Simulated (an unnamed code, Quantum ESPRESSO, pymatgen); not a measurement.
# Ba3Cr2O8: a ladder of relaxations against experiment, part 2 of 2

A determination of Ba3Cr2O8 (doi:10.1107/S1600536807057583, 2007; from the Crystallography Open Database) has the symmetry R-3m by its coordinates and, in the standard setting, a = 5.7450 Å, c = 21.3883 Å, at 296 K. Of 1 other database entry left by a screen for date, conditions and known doubts (one for each paper, copies merged, outliers from papers on other subjects dropped), 1 agrees within 0.3 % on the edges; its volume differs by +0.4 %. An edge of 5.74171 Å at 300 K is reported in arxiv:0809.5069. The calculations give a static lattice, without the thermal and zero-point expansion that the measured cell holds, so a cell somewhat smaller than measured can be the better one. How near does each level of theory come, and at what cost?

Plane-wave DFT relaxations.

So far, conv a (Å): step 2 (PBEsol, the base run) 5.69; step 3 (r2SCAN, cutoff 500 eV) 5.74.

## 5. LDA

Level of this step: DFT, LDA, plane waves, PAW files of the set soft_1, scalar-relativistic, ferromagnetic start, cell and ions relaxed at zero pressure, no thermal or zero-point expansion; PAW set soft_1 (unnamed code).

LDA binds too strongly as a rule, so it should give a small cell.

Contents of input.yaml:

```yaml
crystal:
  lattice:
    - [2.8725, 1.6584386482, 7.1294333333]
    - [-2.8725, 1.6584386482, 7.1294333333]
    - [0.0, -3.3168772965, 7.1294333333]
  atoms:
    - { symbol: Ba, position: [0.0, 0.0, 0.0] }
    - { symbol: Ba, position: [0.205924, 0.205924, 0.205924] }
    - { symbol: Ba, position: [0.794076, 0.794076, 0.794076] }
    - { symbol: Cr, position: [0.407042, 0.407042, 0.407042], spin: 3.0 }
    - { symbol: Cr, position: [0.592958, 0.592958, 0.592958], spin: 3.0 }
    - { symbol: O, position: [0.72703, 0.24207, 0.72703] }
    - { symbol: O, position: [0.72703, 0.72703, 0.24207] }
    - { symbol: O, position: [0.24207, 0.72703, 0.72703] }
    - { symbol: O, position: [0.27297, 0.75793, 0.27297] }
    - { symbol: O, position: [0.75793, 0.27297, 0.27297] }
    - { symbol: O, position: [0.27297, 0.27297, 0.75793] }
    - { symbol: O, position: [0.32872, 0.32872, 0.32872] }
    - { symbol: O, position: [0.67128, 0.67128, 0.67128] }
magnetization:
  spin_polarized: true
kpoints:
  mp_grid: { grid: [6, 6, 6] }
scf:
  occupations: { method: fermi_dirac, width: 0.05 }
hamiltonian:
  xc: lda
  pseudopotentials: { kind: paw, paw: { folder: soft_1 }, xc_functional: pbe }
relax:
  f_tol: 0.01
  max_steps: 60
  cell: { stress_tol: 0.02 }
output:
  forces: true
  stress: true
```

On the command line:

```console
$ dft run input.yaml --threads 4 --pin off --max-ram 8192MiB --backend cpu --events-out ev --progress --plain --runs-dir out
```

Numbers of over 12 decimals in the logs are rounded to 6 here.

The log of the run:

```text
[...]
Crystal: 13 atoms, lattice volume = 203.782 Å³
Basis set: ecut = 420 eV, 3959 PW (Γ)
Bands: 69, of which v1, the nominal top of the filled ones, is band 53 counted from 1 (52 counted from 0)
Symmetry: 12 space group operations
[...]
k-points: 32 of 216
[...]
Starting moments: Σ|m| = 6 μB on 2 of 13 sites
[...]
- { symbol: O, position: [0.728012, 0.728012, 0.239269] }
    - { symbol: O, position: [0.239269, 0.728012, 0.728012] }
    - { symbol: O, position: [0.271988, 0.760731, 0.271988] }
    - { symbol: O, position: [0.760731, 0.271988, 0.271988] }
    - { symbol: O, position: [0.271988, 0.271988, 0.760731] }
    - { symbol: O, position: [0.327423, 0.327423, 0.327423] }
    - { symbol: O, position: [0.672577, 0.672577, 0.672577] }
[key lines of the parts left out:]
SCF converged after 7 iterations
Magnetization: 2.0000 μB (54.0000 up, 52.0000 down)
Free energy (F): -28440.692336 eV
Fermi energy:    10.508577 eV
P = ⅓ Tr σ = 0.0002 GPa (0.002 kbar)
```

Elapsed: 3.5 min, on 4 threads of Arm Neoverse V1, shared host; peak memory 1.1 GiB.

Conventional cell: a = 5.6018 Å (-2.49 %), c = 21.0080 Å (-1.78 %); volume 14.639 Å³ an atom; total moment 2.00 μB a primitive cell.

LDA: volume error -6.6 %, against -2.9 % for PBEsol; the edges move by 1.47 % at most.

## 6. PBEsol (QE, GBRV)

The next run changes the settings shown in the input.

Contents of pw.in:

```
&control
  calculation = 'vc-relax'
  pseudo_dir = './'
  outdir = './tmp'
  disk_io = 'none'
  tstress = .true.
  tprnfor = .true.
  forc_conv_thr = 3.89e-04
  etot_conv_thr = 1.0e-4
  nstep = 60
/
&system
  ibrav = 0
  nat = 13
  ntyp = 3
  ecutwfc = 40
  ecutrho = 240
  occupations = 'smearing'
  smearing = 'fd'
  degauss = 0.00367
  nspin = 2
  starting_magnetization(2) = 0.60
/
&electrons
  conv_thr = 6.5e-08
  mixing_beta = 0.4
  electron_maxstep = 120
/
&ions
/
&cell
  press_conv_thr = 0.15
/
ATOMIC_SPECIES
  Ba 137.327 ba_pbesol_v1.uspp.F.UPF
  Cr 51.996 cr_pbesol_v1.5.uspp.F.UPF
  O 15.999 o_pbesol_v1.2.uspp.F.UPF
CELL_PARAMETERS angstrom
  2.87250000 1.65843865 7.12943333
  -2.87250000 1.65843865 7.12943333
  0.00000000 -3.31687730 7.12943333
ATOMIC_POSITIONS crystal
  Ba 0.00000000 0.00000000 0.00000000
  Ba 0.20592400 0.20592400 0.20592400
  Ba 0.79407600 0.79407600 0.79407600
  Cr 0.40704200 0.40704200 0.40704200
  Cr 0.59295800 0.59295800 0.59295800
  O 0.72703000 0.24207000 0.72703000
  O 0.72703000 0.72703000 0.24207000
  O 0.24207000 0.72703000 0.72703000
  O 0.27297000 0.75793000 0.27297000
  O 0.75793000 0.27297000 0.27297000
  O 0.27297000 0.27297000 0.75793000
  O 0.32872000 0.32872000 0.32872000
  O 0.67128000 0.67128000 0.67128000
K_POINTS automatic
  6 6 6 0 0 0
```

On the command line:

```console
$ OMP_NUM_THREADS=1 mpirun -n 4 pw.x -nk 4 -in pw.in > pw.x.log
```

The log of the run:

```text
Program PWSCF v.7.5 starts

     This program is part of the open-source Quantum ESPRESSO suite
     for quantum simulation of materials; please cite
         "P. Giannozzi et al., J. Phys.:Condens. Matter 21 395502 (2009);
         "P. Giannozzi et al., J. Phys.:Condens. Matter 29 465901 (2017);
         "P. Giannozzi et al., J. Chem. Phys. 152 154105 (2020);
          URL
     in publications or presentations arising from this work. More details at

     Parallel version (MPI & OpenMP), running on       4 processor cores
     Number of MPI processes:                 4
     Threads/MPI process:                     1

     MPI processes distributed on     1 nodes
     31351 MiB available memory on the printing compute node when the environment starts

     Current dimensions of program PWSCF are:
     Max number of different atomic species (ntypx) = 10
     Max number of k-points (npk) =  40000
     Max angular momentum in pseudopotentials (lmaxx) =  4
     Message from routine setup:
     using ibrav=0 with symmetry is DISCOURAGED, use correct ibrav instead

     K-points division:     npool     =       4
     Subspace diagonalization in iterative solution of the eigenvalue problem:
     a serial algorithm will be used

     G-vector sticks info
     --------------------
     sticks:   dense  smooth     PW     G-vecs:    dense   smooth      PW
     Sum        2871    1899    569                86317    46849    7607

     Using Slab Decomposition

     bravais-lattice index     =            0
     lattice parameter (alat)  =      14.8594  a.u.
     unit-cell volume          =    1375.1888 (a.u.)^3
     number of atoms/cell      =           13
     number of atomic types    =            3
     number of electrons       =       106.00
     number of Kohn-Sham states=           64
     kinetic-energy cutoff     =      40.0000  Ry
     charge density cutoff     =     240.0000  Ry
     scf convergence threshold =      6.5E-08
     mixing beta               =       0.4000
     number of iterations used =            8  plain     mixing
     energy convergence thresh.=      1.0E-04
     force convergence thresh. =      3.9E-04
     press convergence thresh. =      1.5E-01
     Exchange-correlation= SLA  PW   PSX  PSC
                           (   1   4  10   8   0   0   0)
     nstep                     =           60

     celldm(1)=  14.859364  celldm(2)=   0.000000  celldm(3)=   0.000000
     celldm(4)=   0.000000  celldm(5)=   0.000000  celldm(6)=   0.000000

     crystal axes: (cart. coord. in units of alat)
               a(1) = (   0.365308   0.210910   0.906679 )
               a(2) = (  -0.365308   0.210910   0.906679 )
               a(3) = (   0.000000  -0.421821   0.906679 )

[...]
xc contribution           =    -184.82139629 Ry
     ewald contribution        =    -500.46158003 Ry

[...]
convergence has been achieved in   6 iterations

[...]
Forces acting on atoms (cartesian axes, Ry/au):

[...]
atom   12 type  3   force =    -0.00000000    0.00000000    0.00061644
     atom   13 type  3   force =     0.00000000   -0.00000000   -0.00061644

     Total force =     0.001218     Total SCF correction =     0.000041

     Computing stress (Cartesian axis) and pressure

[...]
total   stress  (Ry/bohr**3)                   (kbar)     P=        0.13
[...]
0.00000000   0.00000047  -0.00000000            0.00        0.07       -0.00
  -0.00000000   0.00000000   0.00000175           -0.00        0.00        0.26

     Energy error            =      4.5E-06 Ry
     Gradient error          =      6.2E-04 Ry/Bohr
     Cell gradient error     =      2.6E-01 kbar

     number of scf cycles    =   7
     number of bfgs steps    =   6

     enthalpy           old  =    -820.3873421844 Ry
     enthalpy           new  =    -820.3873466648 Ry

     CASE: enthalpy          _new < enthalpy          _old

     new trust radius        =       0.0020026499 bohr
     new conv_thr            =       0.0000000007 Ry

     new unit-cell volume =   1348.87620 a.u.^3 (   199.88283 Ang^3 )
     density =      5.34978 g/cm^3

CELL_PARAMETERS (angstrom)
[...]
-2.850138892   1.645528458   7.103179953
   0.000000000  -3.291056916   7.103179953

ATOMIC_POSITIONS (crystal)
[...]
O                0.3281540322        0.3281540322        0.3281540322
O                0.6718459678        0.6718459678        0.6718459678

     Message from routine punch:
     Nothing written, as per user request (disk_io='none')
     NEW-OLD atomic charge density approx. for the potential
     New effective cutoffs (rho, wfc):  243.64   40.62

     Check: negative core charge=   -0.000005

[...]
Generating pointlists ...

[...]

     Self-consistent Calculation

[...]
Threshold (ethr) on eigenvalues was too large:
     Diagonalizing with lowered threshold

[...]
ethr =  8.91E-10,  avg # of iterations =  4.0

     negative rho (up, down):  1.328E-01 1.366E-01

     total energy              =    -820.38734764 Ry
     estimated scf accuracy    <       0.00000103 Ry

     total magnetization       =     2.00 Bohr mag/cell
     absolute magnetization    =     2.20 Bohr mag/cell

     iteration #  2     ecut=    40.00 Ry     beta= 0.40
     Davidson diagonalization with overlap
     ethr =  9.69E-10,  avg # of iterations =  2.9

     negative rho (up, down):  1.328E-01 1.366E-01

     total energy              =    -820.38734759 Ry
     estimated scf accuracy    <       0.00000373 Ry

     total magnetization       =     2.00 Bohr mag/cell
     absolute magnetization    =     2.20 Bohr mag/cell

     iteration #  3     ecut=    40.00 Ry     beta= 0.40
     Davidson diagonalization with overlap
[key lines of the parts left out:]
the Fermi energy is    10.0862 ev
```

The run was cut off at its time limit.

The time limit ended the run. More cores or a longer limit might finish it.

## 7. Side by side

```csv
run,Δa (%),Δc (%),c/a,ΔV (%),largest atom shift from the start (Å),wall time
PBEsol,-1.03,-0.85,3.7297,-2.9,0.021,3.5 min
r2SCAN,-0.03,-0.04,3.7224,-0.1,0.010,5.7 min
LDA,-2.49,-1.78,3.7502,-6.6,0.027,3.5 min
```

The measured c/a is 3.7229. Shifts are changes of fractional coordinates times the final cell. The unnamed code times are on 4 threads of Arm Neoverse V1, shared host.

## 8. What came out

| Property | Result |
| --- | --- |
| measured volume | 15.676 Å³ an atom |
| range over the levels shown, base settings | -6.6 to -0.1 % |
| a, r2SCAN | 5.7433 Å (measured 5.7450 Å) |
| c, r2SCAN | 21.3793 Å (measured 21.3883 Å) |

**Reading.** Among the levels shown here at base settings, nearest the measured volume is r2SCAN (-0.1 %) and furthest LDA (-6.6 %). Thermal and zero-point motion add to the measured volume, from a few tenths of a percent in stiff or open networks to a few percent in soft salts, soft metals and crystals of the lightest elements, and a static lattice lacks it, so the fair target lies somewhat below the measured value, by an amount that wasn't calculated. The other entries differ from the reference by up to 0.4 % in volume. The order among levels that lie close together is therefore not settled, and convergence was looked at for the base level at most. PBEsol adds 3.7 points of volume to LDA, and both lie below the measurement. All magnetic runs start ferromagnetic and no other order was tried. Where the real compound is an antiferromagnet or a paramagnet, as most 3d oxides, halides and chalcogenides are, the errors mix the functional with the wrong order and are no fair test of it. No denser mesh or higher cutoff was run at the base level, so convergence in that isn't shown. The base run ends metallic, which semilocal functionals often give for oxides and halides that have a gap; the true state of Ba3Cr2O8 wasn't checked here. Among the unnamed-code levels shown, wall times run from 3.5 min (PBEsol) to 5.7 min (r2SCAN); they depend on the number of relaxation steps and on a shared host as well as on the functional. The series held 2 more runs that this account leaves out, of which 1 didn't finish. A further level at base settings is among them, so «nearest», «furthest» and the ranges hold for the levels shown alone.

[Logs are printed without paths, hosts, clocks, repeated set-up lines and the standing remarks that a program may print on its own settings, such as how far it seeks lower states.]

[Hosts, paths, dates, database ids (printed as entryN), source tags and the programs' standing remarks are cut or masked in the printed files.]

[Quantum ESPRESSO's closing line is left out.]
